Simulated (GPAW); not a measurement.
Planning a run of GPAW 26.7.0 on LiF (Griceite). The input:

```python
import json
import numpy as np
from gpaw.mpi import world
from gpaw.response.g0w0 import G0W0

gw = G0W0('full.gpw',
    filename='gw',
    kpts=[0],
    bands=(2, 6),
    ecut=105,
    nbands=39,
    integrate_gamma='WS',
    ppa=True)
gw.calculate()
res = {mode: {k: v for k, v in r.items() if k != 'sigma_eskwn'}
       for mode, r in gw.all_results.items()}

if world.rank == 0:
    with open('result.json', 'w') as f:
        json.dump(res, f, default=lambda x: x.tolist())
```

```sh
mpirun -n 4 gpaw python run.py
```

The stored states that it reads are on a 10×10×10 mesh. Symmetry: Fm-3m, No. 225, cubic system. Conventional cell: a = 4.028 Å, b = 4.028 Å, c = 4.028 Å, α = 90.00°, β = 90.00°, γ = 90.00°. Nearest to Li lie 6 F at 2.01 Å. Nearest to F lie 6 Li at 2.01 Å. Farther neighbours and most contacts between anions are not listed.

Q: How long will it take on 4 MPI ranks of AMD EPYC 9R14 (Zen 4), shared host, and how much memory?

It took 1.8 min; on shared hardware allow 55 s to 3.7 min. Peak host memory was 1.3 GiB.

The screening grows as filled bands × empty bands × pairs of k points, times the square of the screening basis for the matrix.

[Paths, hosts, dates, memory and timing lines, banners, echoed tables and standing remarks are left out of the program output.]

[Logs are printed without paths, hosts, clocks, repeated set-up lines and the standing remarks that a program may print on its own settings, such as how far it seeks lower states.]

[Runs of the session that timed out or met a known fault of the program may be left out.]

[Hosts, paths, dates, database ids (printed as entryN), source tags and the programs' standing remarks are cut or masked in the printed files.]
